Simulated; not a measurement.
# Cost against accuracy in the optics of InBiSe2S (model structure)

How far do the settings move the optical read-outs of InBiSe2S (model structure)? The cell was made here by substitution or stacking, whether or not such a phase is known.

Main program and level: unnamed code; DFT, PBE, plane-wave PAW, default files, scalar-relativistic, independent-particle optical response without local fields.

**1. The starting structure**

The cell holds 5 atoms: 1 Bi, 1 In, 2 Se and 1 S. Its edges and angles: a = 4.035 Å, b = 4.035 Å, c = 36.934 Å, α = 90.0°, β = 90.0°, γ = 60.0°. The Se of the upper face replaced by S in a single layer of InBiSe3. Vacuum lies along c. The height across the vacuum is the one that the program set for its solve, not the one typed.

Coordinates:

```cif
data_structure
_symmetry_space_group_name_H-M 'P 1'
_symmetry_Int_Tables_number 1
_cell_length_a 4.0350
_cell_length_b 4.0350
_cell_length_c 36.9339
_cell_angle_alpha 90.000
_cell_angle_beta 90.000
_cell_angle_gamma 60.000
_cell_volume 520.76
loop_
_atom_site_label
_atom_site_type_symbol
_atom_site_fract_x
_atom_site_fract_y
_atom_site_fract_z
_atom_site_occupancy
Bi1 Bi 0.33333 0.33333 0.26064 1
In2 In 0.66667 0.66667 0.36173 1
Se3 Se 0.00000 0.00000 0.31355 1
Se4 Se 0.66667 0.66667 0.21849 1
S5 S 0.33333 0.33333 0.39629 1
```

**2. Relaxation**

The structure was built or cut out here, so it is relaxed before any spectrum is computed.

This step: DFT, PBE, plane-wave PAW, default files, scalar-relativistic, relaxation.

input.yaml reads:

```yaml
crystal:
  lattice:
    - [4.03499268, 0.0, 0.0]
    - [2.01749635, 3.49440617, 0.0]
    - [0.0, 0.0, 22.70622217]
  atoms:
    - { symbol: Bi, position: [0.33333333, 0.33333333, 0.42395942] }
    - { symbol: In, position: [0.66666667, 0.66666667, 0.58838353] }
    - { symbol: Se, position: [0.0, 0.0, 0.51001879] }
    - { symbol: Se, position: [0.66666667, 0.66666667, 0.3553934] }
    - { symbol: S, position: [0.33333333, 0.33333333, 0.6446066] }
  periodic: [true, true, false]
kpoints:
  mp_grid: { grid: [8, 8, 1] }
scf:
  occupations: { method: fermi_dirac, width: 0.05 }
hamiltonian:
  xc: pbe
  pseudopotentials: { kind: paw }
output:
  forces: true
  stress: true
relax:
  f_tol: 0.02
  max_steps: 50
  cell: {}
```

Command:

```console
$ dft run input.yaml --threads 4 --pin off --max-ram 8192MiB --backend cpu --events-out ev --progress --plain --runs-dir out
```

Numbers of over 12 decimals in the logs are rounded to 6 here.

Output:

```text
[...]
cell:  # Å, volume = 521.2303 Å³
    - [4.036798, -5.776086037425131e-9, 0]
    - [2.018399, 3.495970, 0]
    - [0, 0, 36.933878]
  atoms:
    - { symbol: Bi, position: [0.333333, 0.333333, 0.260065] }
    - { symbol: In, position: [0.666667, 0.666667, 0.364475] }
    - { symbol: Se, position: [1.2245307836589129e-18, 0, 0.314754] }
    - { symbol: Se, position: [0.666667, 0.666667, 0.215882] }
    - { symbol: S, position: [0.333333, 0.333333, 0.395522] }
[key lines of the parts left out:]
SCF converged after 8 iterations
Free energy (F): -29836.780949 eV
Fermi energy:    -5.424234 eV
P = ½ c Tr σ = -0.0117 N/m
```

The job ended after 28 s (4 threads of Arm Neoverse V2, shared host; peak memory 0.9 GiB).

With the open boundary the program solves in a cell lengthened to 36.9 Å along the normal; volumes below are of that cell.

Relaxation path:

```
step  energy less that of the first step (eV)  largest force component (eV/Å)  volume (Å³)
   1                                   0.0000                          0.9018       520.76
   2                                   0.0257                          0.7857       525.22
   3                                  -0.0832                          0.0434       523.53
   4                                  -0.0839                          0.0114       521.56
   5                                  -0.0840                          0.0048       521.23
  6*                                  -0.0840                          0.0048       521.23
```

Relaxation steps marked * repeat the geometry before them on a plane-wave basis chosen anew for their cell, so energy and pressure can jump there. Relaxation step 2 was tried and not accepted.

Forces are held to the 6 operations that the run works with; a distortion that breaks them can't arise in this run.

```csv
cell as run,before,after,change
a (Å),4.035,4.037,+0.0 %
b (Å),4.035,4.037,+0.0 %
```

The atoms that moved most (Å, along periodic axes as changes of fractional coordinates times the final cell, across vacuum about the mean position):

```csv
atom,dx,dy,dz,length
In2,0.000,0.000,0.102,0.102
Se4,0.000,0.000,-0.096,0.096
Se3,0.000,0.000,0.045,0.045
S5,0.000,0.000,-0.028,0.028
Bi1,0.000,0.000,-0.021,0.021
```

The relaxed structure:

```xyz
5
Lattice="4.0368 0.0000 0.0000 2.0184 3.4960 0.0000 0.0000 0.0000 36.9339" Properties=species:S:1:pos:R:3
Bi    2.0184    1.1653    9.6052
In    4.0368    2.3306   13.4615
Se    0.0000    0.0000   11.6251
Se    4.0368    2.3306    7.9733
S     2.0184    1.1653   14.6082
```

The relaxation ends with a largest force component of 0.0048 eV/Å.

**3. Spectrum**

With the density converged, the vertical transitions are summed over the zone.

This step: DFT, PBE, plane-wave PAW, default files, scalar-relativistic, independent-particle optical response without local fields.

input.yaml reads:

```yaml
crystal:
  lattice:
    - [4.0367982078, -5.8e-09, 0.0]
    - [2.0183991089, 3.495969795, 0.0]
    - [0.0, 0.0, 36.9338783474]
  atoms:
    - { symbol: Bi, position: [0.3333333333, 0.3333333333, 0.2600648435] }
    - { symbol: In, position: [0.6666666667, 0.6666666667, 0.3644752193] }
    - { symbol: Se, position: [0.0, 0.0, 0.3147544965] }
    - { symbol: Se, position: [0.6666666667, 0.6666666667, 0.2158815799] }
    - { symbol: S, position: [0.3333333333, 0.3333333333, 0.3955222609] }
  periodic: [true, true, false]
kpoints:
  mp_grid: { grid: [8, 8, 1] }
scf:
  occupations: { method: fixed }
hamiltonian:
  xc: pbe
  pseudopotentials: { kind: paw }
output:
  optics:
    e_range: [0, 12]
    de: 0.05
    sigma: 0.05
    nscf_kmesh: { grid: [12, 12, 1] }
    bands: { spectra_wanted_up_to: 12 }
```

Output:

```text
[...]
Crystal: 5 atoms, lattice volume = 521.230 Å³
Basis set: ecut = 420 eV, 10215 PW (Γ)
Bands: 40, of which v1, the nominal top of the filled ones, is band 33 counted from 1 (32 counted from 0)
[...]
k-points: 10 of 64 (time reversal used)
[...]
SCF 1 converged in 14 iterations: F = -29836.780947 eV  dr2 = 3.22e-12
[...]
SCF converged after 14 iterations
Free energy (F): -29836.780947 eV
[...]
Fermi energy:    -6.057076 eV
[...]
(head of the table of spectra)
# eps_inf(xx yy zz) = 4.520935 4.520935 3.920013
# eps_inf_bands = all
# eps_inf_summed_bands(xx yy zz) = 4.488503 4.488503 3.887590
# eps_inf_completed(xx yy zz) = 4.520935 4.520935 3.920013
# k_sum = mesh_cells
# eps2_relative_error = 0.0008
# eps_inf_relative_error = 0.0038
# f_sum_n_eff(xx yy zz) = 29.673133 29.673133 29.654509 of n_electrons = 66.000000
# f_sum_n_eff_momentum_only(xx yy zz) = 26.737322 26.737322 26.702377
# n_bands = 94
# n_bands_set_by = photon_energy
# valid_up_to_ev = 18.297887
# evaluated_top_ev = 66.400000
# all_electron_strengths = true
# band_completion = completed
# lanczos_steps = 8
# wanted_up_to_ev = 12.000000
# change_inside_cells = 0.0003 (estimated)
```

Elapsed: 1.8 min, on 4 threads; peak memory 1.7 GiB; 6.7 min of CPU time.

Read-outs, printed or worked out from the files:

| Property | Result |
| --- | --- |
| static polarisability along x | 10.35 Å |
| onset (0.5 % absorbance, or the direct gap if higher) | 1.560 eV |
| strongest absorbance peak | 3.297 eV |
| peak absorbance | 30.89 % |
| least direct gap on the mesh | 1.493 eV |
| bands summed | 94 |
| spectra valid up to | 18.30 eV |
| program's estimate of the k-sum error in Im epsilon | 0.08 % |
| electrons in the f-sum | 29.67 |

The absorbance of the free sheet, E ∥ x or y has structure finer than the step of the table below, so its rows give means over 0.25 eV, whole bins alone (the curve runs from 0 to 12 eV). Peaks (eV: height): 2.100: 22.8, 3.050: 28.1, 3.300: 30.9, 4.500: 21.5, 5.550: 13.4, 7.700: 18.7.

Absorbance of the free sheet, E ∥ x or y against photon energy; means over each step:

photon energy (eV), absorbance of the free sheet, E ∥ x or y (%) and a bar:
```
     1.25        0.0 
     1.50        0.6 #
     1.75        6.6 #######
     2.00       16.5 ##################
     2.25       17.8 ###################
     2.50       12.2 #############
     2.75       14.3 ###############
     3.00       23.6 #########################
     3.25       28.2 ##############################
     3.50       27.5 #############################
     3.75       23.3 #########################
     4.00       20.4 ######################
     4.25       15.3 ################
     4.50       19.2 ####################
     4.75       13.5 ##############
     5.00       10.9 ############
     5.25        7.7 ########
     5.50       11.0 ############
     5.75       12.1 #############
     6.00       10.5 ###########
     6.25       11.3 ############
     6.50       10.7 ###########
     6.75       11.2 ############
     7.00       10.6 ###########
     7.25       14.6 ################
     7.50       15.2 ################
     7.75       18.0 ###################
     8.00       15.4 ################
     8.25       15.4 ################
     8.50       11.7 ############
     8.75       10.4 ###########
     9.00       10.7 ###########
     9.25       10.5 ###########
     9.50        9.3 ##########
     9.75        8.5 #########
    10.00        7.9 ########
    10.25        7.4 ########
    10.50        6.7 #######
    10.75        7.8 ########
    11.00        6.9 #######
    11.25        7.1 ########
    11.50        6.7 #######
    11.75        6.7 #######
```

**4. Sum at the mesh points, 10×10×1**

Without k·p interpolation the sum runs over the mesh points alone, as most programs do it; it is cheaper and noisier.

input.yaml: that of step 3 with these lines changed.

```diff
@@ -24,3 +24,4 @@
     sigma: 0.05
-    nscf_kmesh: { grid: [12, 12, 1] }
+    nscf_kmesh: { grid: [10, 10, 1] }
+    kdotp_interpolation: "off"
     bands: { spectra_wanted_up_to: 12 }
```

Output:

```text
[...]
Crystal: 5 atoms, lattice volume = 521.230 Å³
Basis set: ecut = 420 eV, 10215 PW (Γ)
Bands: 40, of which v1, the nominal top of the filled ones, is band 33 counted from 1 (32 counted from 0)
[...]
k-points: 10 of 64 (time reversal used)
[...]
SCF 1 converged in 14 iterations: F = -29836.780947 eV  dr2 = 3.22e-12
[...]
SCF converged after 14 iterations
Free energy (F): -29836.780947 eV
[...]
Fermi energy:    -6.057076 eV
[...]
(head of the table of spectra)
# eps_inf(xx yy zz) = 4.546343 4.546343 3.919904
# eps_inf_bands = all
# eps_inf_summed_bands(xx yy zz) = 4.513997 4.513997 3.887500
# eps_inf_completed(xx yy zz) = 4.546343 4.546343 3.919904
# k_sum = mesh_points (output.optics.kdotp_interpolation: off)
# eps_inf_relative_error = 0.0066
# f_sum_n_eff(xx yy zz) = 29.711279 29.711279 29.669260 of n_electrons = 66.000000
# f_sum_n_eff_momentum_only(xx yy zz) = 26.774234 26.774234 26.705889
# n_bands = 94
# n_bands_set_by = photon_energy
# valid_up_to_ev = 18.456277
# evaluated_top_ev = 66.100000
# all_electron_strengths = true
# band_completion = completed
# lanczos_steps = 9
# wanted_up_to_ev = 12.000000
```

It took 47 s on 4 threads; peak memory 1.5 GiB; 3 min of CPU time.

Read-outs, printed or worked out from the files:

```
static polarisability along x : 10.42 Å
spectra valid up to           : 18.46 eV
electrons in the f-sum        : 29.71
```

The sum runs over mesh points 0.18 Å⁻¹ apart with no interpolation, so peaks are partly noise of the mesh and static values carry its error.

The absorbance of the free sheet has structure finer than the step of the table below, so its rows give means over 0.5 eV, whole bins alone (the curve runs from 0 to 12 eV). Peaks (eV: height): base run 2.10: 22.8, 3.05: 28.1, 3.30: 30.9, 4.50: 21.5, 5.55: 13.4, 7.70: 18.7; sum at the mesh points, 10×10×1 2.10: 29.9, 3.00: 32.3, 3.30: 37.6, 3.70: 35.1, 3.90: 30.3, 4.10: 25.4, 7.60: 23.9.

The runs together. The absorbance of the free sheet by photon energy; means over each step:

```csv
photon energy (eV),base run (%),"sum at the mesh points, 10×10×1 (%)"
1.0,0,0
1.5,2.02,1.69
2.0,14.9,15.1
2.5,13.4,12.7
3.0,22.0,21.1
3.5,27.3,25.5
4.0,19.6,19.2
4.5,17.1,16.1
5.0,10.7,11.3
5.5,10.4,9.86
6.0,11.1,10.8
6.5,10.9,11.4
7.0,11.3,10.6
7.5,16.2,16.8
8.0,16.1,15.6
8.5,12.2,11.8
9.0,10.5,10.9
9.5,9.55,9.24
10.0,7.91,7.92
10.5,7.10,7.50
11.0,7.17,6.75
11.5,6.73,6.81
```

The static polarisability goes from 10.3 to 10.4 Å and the least direct gap stays at 1.49 eV, in 44 % of the base run's time.

**5. Scissors of 1 eV**

A scissors shift moves all empty bands up rigidly, as a cheap stand-in for the quasiparticle correction.

input.yaml: that of step 4 with these lines changed.

```diff
@@ -24,4 +24,4 @@
     sigma: 0.05
-    nscf_kmesh: { grid: [10, 10, 1] }
-    kdotp_interpolation: "off"
+    scissors: 1.0
+    nscf_kmesh: { grid: [12, 12, 1] }
     bands: { spectra_wanted_up_to: 12 }
```

Output:

```text
[...]
Crystal: 5 atoms, lattice volume = 521.230 Å³
Basis set: ecut = 420 eV, 10215 PW (Γ)
Bands: 40, of which v1, the nominal top of the filled ones, is band 33 counted from 1 (32 counted from 0)
[...]
k-points: 10 of 64 (time reversal used)
[...]
SCF 1 converged in 14 iterations: F = -29836.780947 eV  dr2 = 3.22e-12
[...]
SCF converged after 14 iterations
Free energy (F): -29836.780947 eV
[...]
Fermi energy:    -6.057076 eV
[...]
(head of the table of spectra)
# eps_inf(xx yy zz) = 3.673848 3.673848 3.284702
# eps_inf_bands = all
# eps_inf_summed_bands(xx yy zz) = 3.638602 3.638602 3.249661
# eps_inf_completed(xx yy zz) = 3.673848 3.673848 3.284702
# k_sum = mesh_cells
# eps2_relative_error = 0.0009
# eps_inf_relative_error = 0.0039
# f_sum_n_eff(xx yy zz) = 28.621307 28.621307 28.638004 of n_electrons = 66.000000
# f_sum_n_eff_momentum_only(xx yy zz) = 26.080664 26.080664 26.075054
# n_bands = 85
# n_bands_set_by = photon_energy
# valid_up_to_ev = 17.888676
# evaluated_top_ev = 66.450000
# all_electron_strengths = true
# band_completion = completed
# lanczos_steps = 8
# wanted_up_to_ev = 12.000000
# change_inside_cells = 0.0006 (estimated)
```

It took 98 s on 4 threads; peak memory 1.7 GiB.

Read-outs, printed or worked out from the files:

```
static polarisability along x                         : 7.859 Å
onset (0.5 % absorbance, or the direct gap if higher) : 2.554 eV
strongest absorbance peak                             : 4.296 eV
peak absorbance                                       : 35.97 %
least direct gap on the mesh                          : 2.493 eV
bands summed                                          : 85
spectra valid up to                                   : 17.89 eV
program's estimate of the k-sum error in Im epsilon   : 0.09 %
electrons in the f-sum                                : 28.62
```

The absorbance of the free sheet has structure finer than the step of the table below, so its rows give means over 0.25 eV, whole bins alone (the curve runs from 0 to 12 eV). Peaks (eV: height): base run 2.100: 22.8, 3.050: 28.1, 3.300: 30.9, 4.500: 21.5, 5.550: 13.4, 7.700: 18.7; scissors of 1 eV 3.100: 29.7, 4.050: 33.4, 4.300: 36.0, 5.500: 24.8, 6.550: 15.5, 8.700: 20.5.

The runs together. Absorbance of the free sheet against photon energy; means over each step:

```
photon energy (eV)  base run (%)  scissors of 1 eV (%)
              1.25        3.9e-5                     0
              1.50         0.644                     0
              1.75          6.61                     0
              2.00          16.5                     0
              2.25          17.8                6.6e-5
              2.50          12.2                  1.00
              2.75          14.3                  9.86
              3.00          23.6                  22.0
              3.25          28.2                  23.6
              3.50          27.5                  16.1
              3.75          23.3                  18.3
              4.00          20.4                  28.5
              4.25          15.3                  33.2
              4.50          19.2                  32.2
              4.75          13.5                  27.4
              5.00          10.9                  23.9
              5.25          7.74                  18.1
              5.50          11.0                  22.3
              5.75          12.1                  15.7
              6.00          10.5                  12.8
              6.25          11.3                  9.06
              6.50          10.7                  12.8
              6.75          11.2                  13.9
              7.00          10.6                  12.0
              7.25          14.6                  12.8
              7.50          15.2                  12.1
              7.75          18.0                  12.6
              8.00          15.4                  11.9
              8.25          15.4                  16.2
              8.50          11.7                  16.9
              8.75          10.4                  19.8
              9.00          10.7                  16.9
              9.25          10.5                  16.9
              9.50          9.26                  12.8
              9.75          8.49                  11.4
             10.00          7.88                  11.8
             10.25          7.39                  11.5
             10.50          6.74                  10.1
             10.75          7.77                  9.26
             11.00          6.88                  8.59
             11.25          7.13                  8.04
             11.50          6.73                  7.33
             11.75          6.66                  8.42
```

The static polarisability goes from 10.3 to 7.86 Å, the least direct gap goes from 1.49 to 2.49 eV, the onset goes from 1.56 to 2.55 eV and the strongest peak goes from 3.30 to 4.30 eV, at about the same cost.

[end of part 1 of 2]

[Logs are printed without paths, hosts, clocks, repeated set-up lines and the standing remarks that a program may print on its own settings, such as how far it seeks lower states.]

[Hosts, paths, dates, database ids (printed as entryN), source tags and the programs' standing remarks are cut or masked in the printed files.]
